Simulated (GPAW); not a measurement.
**O K ELNES/XANES of MgO (P6_3mc) from DFT**

Aim: the dependence of the O K near-edge features of MgO (P6_3mc) on volume.

Calculated with GPAW 26.7.0; X-ray absorption from dipole matrix elements to empty bands, plane-wave PAW LDA.

## (1) The structure

It takes space group P6_3mc (No. 186, hexagonal). Conventional cell: a = 3.308 Å, b = 3.308 Å, c = 4.983 Å, α = 90.00°, β = 90.00°, γ = 120.00°. Nearest to Mg lie 4 O at 1.97 to 1.99 Å. Nearest to O lie 4 Mg at 1.97 to 1.99 Å. Farther neighbours and most contacts between anions are not listed.

## (2) Ground state of the crystal

The ground state comes first: it tells whether the system has a gap, which decides how the excited electron is treated.

Input file scf.py:

```python
import numpy as np
from ase import Atoms
from ase.parallel import parprint, paropen
from gpaw import GPAW, PW, FermiDirac, Mixer, MixerDif, setup_paths
from gpaw.test import gen
setup_paths.insert(0, '.')
gen('O', name='nch1s', xcname='LDA', corehole=(1, 0, 0), write_xml=True)
from gpaw.mpi import world
world.barrier()

atoms = Atoms('Mg2O2',
    cell=[[3.30778699, 0, 0],
     [-1.65389349, 2.86462756, 0],
     [0, 0, 4.98288167]],
    scaled_positions=[[0.66666667, 0.33333333, 0.50215974],
     [0.33333333, 0.66666667, 0.00215974],
     [0.66666667, 0.33333333, 0.90244026],
     [0.33333333, 0.66666667, 0.40244026]],
    pbc=True)
atoms.calc = calc = GPAW(legacy_gpaw=True, mode=PW(500, force_complex_dtype=True), xc='LDA', setups={2: 'nch1s'},
    kpts={'size': (9, 9, 5), 'gamma': True}, occupations=FermiDirac(0.05),
    charge=0, mixer=Mixer(0.1, 5, 50), maxiter=150,
    convergence={'density': 0.0001, 'eigenstates': 1e-6}, txt='scf.txt')
energy = atoms.get_potential_energy() + calc.get_reference_energy()
ef = calc.get_fermi_level()
out = dict(energy=energy, fermi=ef, forces=atoms.get_forces().tolist())
parprint(f'all-electron energy {energy:.4f} eV, Fermi level {ef:.4f} eV')
ev = np.array([[calc.get_eigenvalues(k, s) for k in range(len(calc.get_ibz_k_points()))] for s in range(calc.get_number_of_spins())])
out['homo'], out['lumo'], out['counts'] = ev[ev < ef].max(), ev[ev > ef].min(), sorted(set((ev < ef).sum((0, 2)).tolist()))
out['filled'] = (ev[:, 0] < ef).sum(1).tolist()
import json
with paropen('out.json', 'w') as f:
    json.dump(out, f)
```

On the command line:

```sh
$ OMP_NUM_THREADS=1 mpirun -n 4 gpaw python scf.py
```

Numbers of over 12 decimals in the logs are rounded to 6 here.

What it wrote:

```text
Input parameters:
  convergence: {density: 0.0001,
                eigenstates: 1e-06}
  kpts: {gamma: True,
         size: (9, 9, 5)}
  maxiter: 150
  mixer: {backend: pulay,
          beta: 0.1,
          method: separate,
          nmaxold: 5,
          weight: 50}
  mode: {ecut: 500.0,
         force_complex_dtype: True,
         name: pw}
  occupations: {fixmagmom: False,
                name: fermi-dirac,
                width: 0.05}
  setups: {2: nch1s}

Initialize ...

[... PAW data sets ...]

Reference energy: -14910.276170  # eV

Spin-paired calculation

[... convergence settings ...]
Symmetries present (total): 2
  [... symmetry matrices ...]

405 k-points: 9 x 9 x 5 Monkhorst-Pack grid
115 k-points in the irreducible part of the Brillouin zone
       k-points in crystal coordinates                weights
   0:     0.00000000    0.00000000    0.00000000          1/405
   1:     0.00000000    0.00000000    0.20000000          2/405
   2:     0.00000000    0.00000000    0.40000000          2/405
   3:     0.11111111   -0.22222222    0.00000000          2/405
   4:     0.11111111   -0.22222222    0.20000000          4/405
   5:     0.11111111   -0.22222222    0.40000000          4/405
   6:     0.11111111   -0.11111111   -0.40000000          4/405
   7:     0.11111111   -0.11111111   -0.20000000          4/405
   8:     0.11111111   -0.11111111    0.00000000          4/405
   9:     0.11111111   -0.11111111    0.20000000          4/405
          ...
 114:     0.44444444    0.44444444    0.40000000          4/405

Wave functions: Plane wave expansion
  Cutoff energy: 500.000 eV
  Number of coefficients (min, max): 1167, 1215
  Pulay-stress correction: 0.000000 eV/Ang^3 (de/decut=0.000000)
  Using FFTW library
  Wavefunction extrapolation:
    Improved wavefunction reuse through dual PAW basis

Occupation numbers: Fermi-Dirac:
  width: 0.0500  # eV

Eigensolver
   Davidson(niter=2)

Densities:
  Coarse grid: 18*18*27 grid
  Fine grid: 36*36*54 grid
  Total Charge: 0.000000

Density mixing:
  Method: separate
  Backend: pulay
  Linear mixing parameter: 0.1
  old densities: 5
  Width of damping distribution: 1.1
  Damping of long wavelength oscillations: 50

[... Hamiltonian set-up ...]
Number of atoms: 4
Number of atomic orbitals: 24
Number of bands in calculation: 24
Number of valence electrons: 32
Bands to converge: occupied

... initialized

Initializing position-dependent things.

Density initialized from atomic densities
Creating initial wave functions:
  24 bands from LCAO basis set

           O

           Mg
        O

        Mg

Atomic positions and initial magnetic moments

Positions:
   0 Mg     1.653894    0.954876    2.502203    ( 0.0000,  0.0000,  0.0000)
   1 Mg    -0.000000    1.909752    0.010762    ( 0.0000,  0.0000,  0.0000)
   2 O      1.653894    0.954876    4.496753    ( 0.0000,  0.0000,  0.0000)
   3 O     -0.000000    1.909752    2.005312    ( 0.0000,  0.0000,  0.0000)

Unit cell:
           periodic     x           y           z      points  spacing
  1. axis:    yes    3.307787    0.000000    0.000000    18     0.1591
  2. axis:    yes   -1.653893    2.864628    0.000000    18     0.1591
  3. axis:    yes    0.000000    0.000000    4.982882    27     0.1846

  Lengths:   3.307787   3.307787   4.982882
  Angles:   90.000000  90.000000 120.000000

Effective grid spacing dv^(1/3) = 0.1754

iter:   1   -29.221898
iter:   2   -27.500180   -0.88  -0.96
iter:   3   -25.817420   -0.54  -1.07
iter:   4   -25.733274   -1.56  -1.39
iter:   5   -25.713010   -2.55  -1.69
iter:   6   -25.712073   -2.91  -2.73
iter:   7   -25.711161c  -4.49  -2.69
iter:   8   -25.711092c  -5.20  -3.22
iter:   9   -25.711064c  -5.69  -3.65
iter:  10   -25.711062c  -7.27c -4.24c

Converged after 10 iterations.

Dipole moment: (0.000005, -0.000003, 2.443558) |e|*Ang

Energy contributions relative to reference atoms: (reference = -14910.276170)

Kinetic:        +15.686042
Potential:      -12.737036
External:        +0.000000
XC:             -28.511911
Entropy (-ST):   -0.000000
Local:           -0.148157
SIC:             +0.000000
--------------------------
Free energy:    -25.711062
Extrapolated:   -25.711062

Showing only first 2 kpts
 Kpt  Band  Eigenvalues  Occupancy
  0    14      1.68115    2.00000
  0    15      2.13143    2.00000
  0    16      5.47857    0.00000
  0    17     10.45403    0.00000

  1    14      1.65109    2.00000
  1    15      1.65111    2.00000
  1    16      6.09599    0.00000
  1    17      9.82636    0.00000

Fermi level: 3.10513

Gap: 3.347 eV
Transition (v -> c):
  (s=0, k=0, n=15, [0.00, 0.00, 0.00]) -> (s=0, k=0, n=16, [0.00, 0.00, 0.00])
No difference between direct/indirect transitions

Forces in eV/Ang:
  0 Mg    0.00001    0.00000    0.03216
  1 Mg   -0.00001   -0.00000    0.03245
  2 O     0.00001    0.00000   -0.03881
  3 O    -0.00001   -0.00001   -0.03255
Scalar-relativistic atomic LDA calculation for O (Oxygen, Z=8)
Core hole in 1s state (1s occupation: 2.0)
300 radial gridpoints.
|------------------------------------------------|
|------------------------------------------------|
[... the atom generator's iteration count ...]

Energy contributions:
-------------------------
Kinetic:      +74.266897
XC:            -7.772280
Potential:   -141.018865
-------------------------
Total:        -74.524248

state      eigenvalue         ekin         rmax
-----------------------------------------------
1s^2.0 :   -18.772897    28.821965        0.130
2s^2.0 :    -0.872866     3.204810        0.874
2p^4.0 :    -0.337925     2.553337        0.813
-----------------------------------------------
(units: Bohr and Hartree)

Generating PAW setup
Kinetic energy of the core from tauc = 57.689706
Cutoffs:
rc(s)=1.300
rc(p)=1.130
rc(d)=1.170
rc(vbar)=1.300
rc(comp)=1.260
rc(nct)=1.300

Kinetic energy of the core states: 57.643930
Charge: 0.0
Core electrons: 2.0
Valence electrons: 6.0
Pseudo-core charge: 0.000776
Shape function alpha=6.299
Pseudo-electron charge 5.666261
state    eigenvalue         norm
--------------------------------
2s(2) :    -0.872866     1.079797
*s    :     0.127134
2p(4) :    -0.337925     0.876472
*p    :     0.662075
*d    :     0.000000
--------------------------------

Diagonalizing with gridspacing h=0.050

state   all-electron     PAW
-------------------------------
2s:      -0.872866    -0.873954
2p:      -0.337925    -0.341740
*d:                    0.050276
*f:                    0.077289
-------------------------------
all-electron energy -14935.9872 eV, Fermi level 3.1051 eV
```

Run time: 11 s. Hardware: 4 MPI ranks of AMD EPYC 9B14 (Zen 4), shared host; peak memory 0.2 GiB.

The mesh shows a gap of 3.35 eV, so the hole is first treated in a charged cell, without the excited electron.

## (3) Supercell without a hole, the energy reference

The photon energy needs a difference of total energies, so the cell and mesh of the coming hole run are first run without a hole.

Edit scf.py of step 2 so:

```diff
@@ -10,13 +10,21 @@
 
-atoms = Atoms('Mg2O2',
-    cell=[[3.30778699, 0, 0],
-     [-1.65389349, 2.86462756, 0],
-     [0, 0, 4.98288167]],
-    scaled_positions=[[0.66666667, 0.33333333, 0.50215974],
-     [0.33333333, 0.66666667, 0.00215974],
-     [0.66666667, 0.33333333, 0.90244026],
-     [0.33333333, 0.66666667, 0.40244026]],
+atoms = Atoms('Mg6O6',
+    cell=[[4.96168048, 2.86462756, 0],
+     [0, -5.72925512, 0],
+     [1.65389349, 2.86462756, -4.98288167]],
+    scaled_positions=[[0.50071991, 0.83261342, 0.49784026],
+     [0.83405325, 0.49928009, 0.49784026],
+     [0.16738658, 0.16594675, 0.49784026],
+     [0.00071991, 0.66594675, 0.99784026],
+     [0.33405325, 0.33261342, 0.99784026],
+     [0.66738658, 0.99928009, 0.99784026],
+     [0.63414675, 0.69918658, 0.09755974],
+     [0.96748009, 0.36585325, 0.09755974],
+     [0.30081342, 0.03251991, 0.09755974],
+     [0.13414675, 0.53251991, 0.59755974],
+     [0.46748009, 0.19918658, 0.59755974],
+     [0.80081342, 0.86585325, 0.59755974]],
     pbc=True)
-atoms.calc = calc = GPAW(legacy_gpaw=True, mode=PW(500, force_complex_dtype=True), xc='LDA', setups={2: 'nch1s'},
-    kpts={'size': (9, 9, 5), 'gamma': True}, occupations=FermiDirac(0.05),
+atoms.calc = calc = GPAW(legacy_gpaw=True, mode=PW(500, force_complex_dtype=True), xc='LDA', setups={6: 'nch1s'},
+    kpts={'size': (4, 4, 4), 'gamma': True}, occupations=FermiDirac(0.02),
     charge=0, mixer=Mixer(0.1, 5, 50), maxiter=150,
```

What it wrote:

```text
Input parameters:
  convergence: {density: 0.0001,
                eigenstates: 1e-06}
  kpts: {gamma: True,
         size: (4, 4, 4)}
  maxiter: 150
  mixer: {backend: pulay,
          beta: 0.1,
          method: separate,
          nmaxold: 5,
          weight: 50}
  mode: {ecut: 500.0,
         force_complex_dtype: True,
         name: pw}
  occupations: {fixmagmom: False,
                name: fermi-dirac,
[...]
--------------------------------
2s(2) :    -0.872866     1.079797
*s    :     0.127134
2p(4) :    -0.337925     0.876472
*p    :     0.662075
*d    :     0.000000
--------------------------------

Diagonalizing with gridspacing h=0.050

state   all-electron     PAW
-------------------------------
2s:      -0.872866    -0.873954
2p:      -0.337925    -0.341740
*d:                    0.050276
*f:                    0.077289
-------------------------------
all-electron energy -44807.9661 eV, Fermi level 2.9055 eV
[key lines of the parts left out:]
Converged after 11 iterations.
Dipole moment: (1.811158, 3.136984, 7.330540) |e|*Ang
Free energy:    -77.137595
Fermi level: 2.90552
```

Elapsed: 27 s, on 4 MPI ranks; peak memory 0.3 GiB; 1.8 min of CPU time.

Reference energy: -44807.966 eV with the cores included.

[end of part 1 of 4]

[Banner, clock and machine lines of the logs are left out without a mark of their own.]

[Logs are printed without paths, hosts, clocks, repeated set-up lines and the standing remarks that a program may print on its own settings, such as how far it seeks lower states.]

[Hosts, paths, dates, database ids (printed as entryN), source tags and the programs' standing remarks are cut or masked in the printed files.]

[Lists of maxima count a maximum above −3 eV only where it reaches 4 % of the highest in the window and stands out from its surroundings by 2 % of it (1.5 % where it reaches 55 %); shoulders and weaker maxima are passed over, and of the rest the first, up to two pre-edge ones and the few strongest are named.]
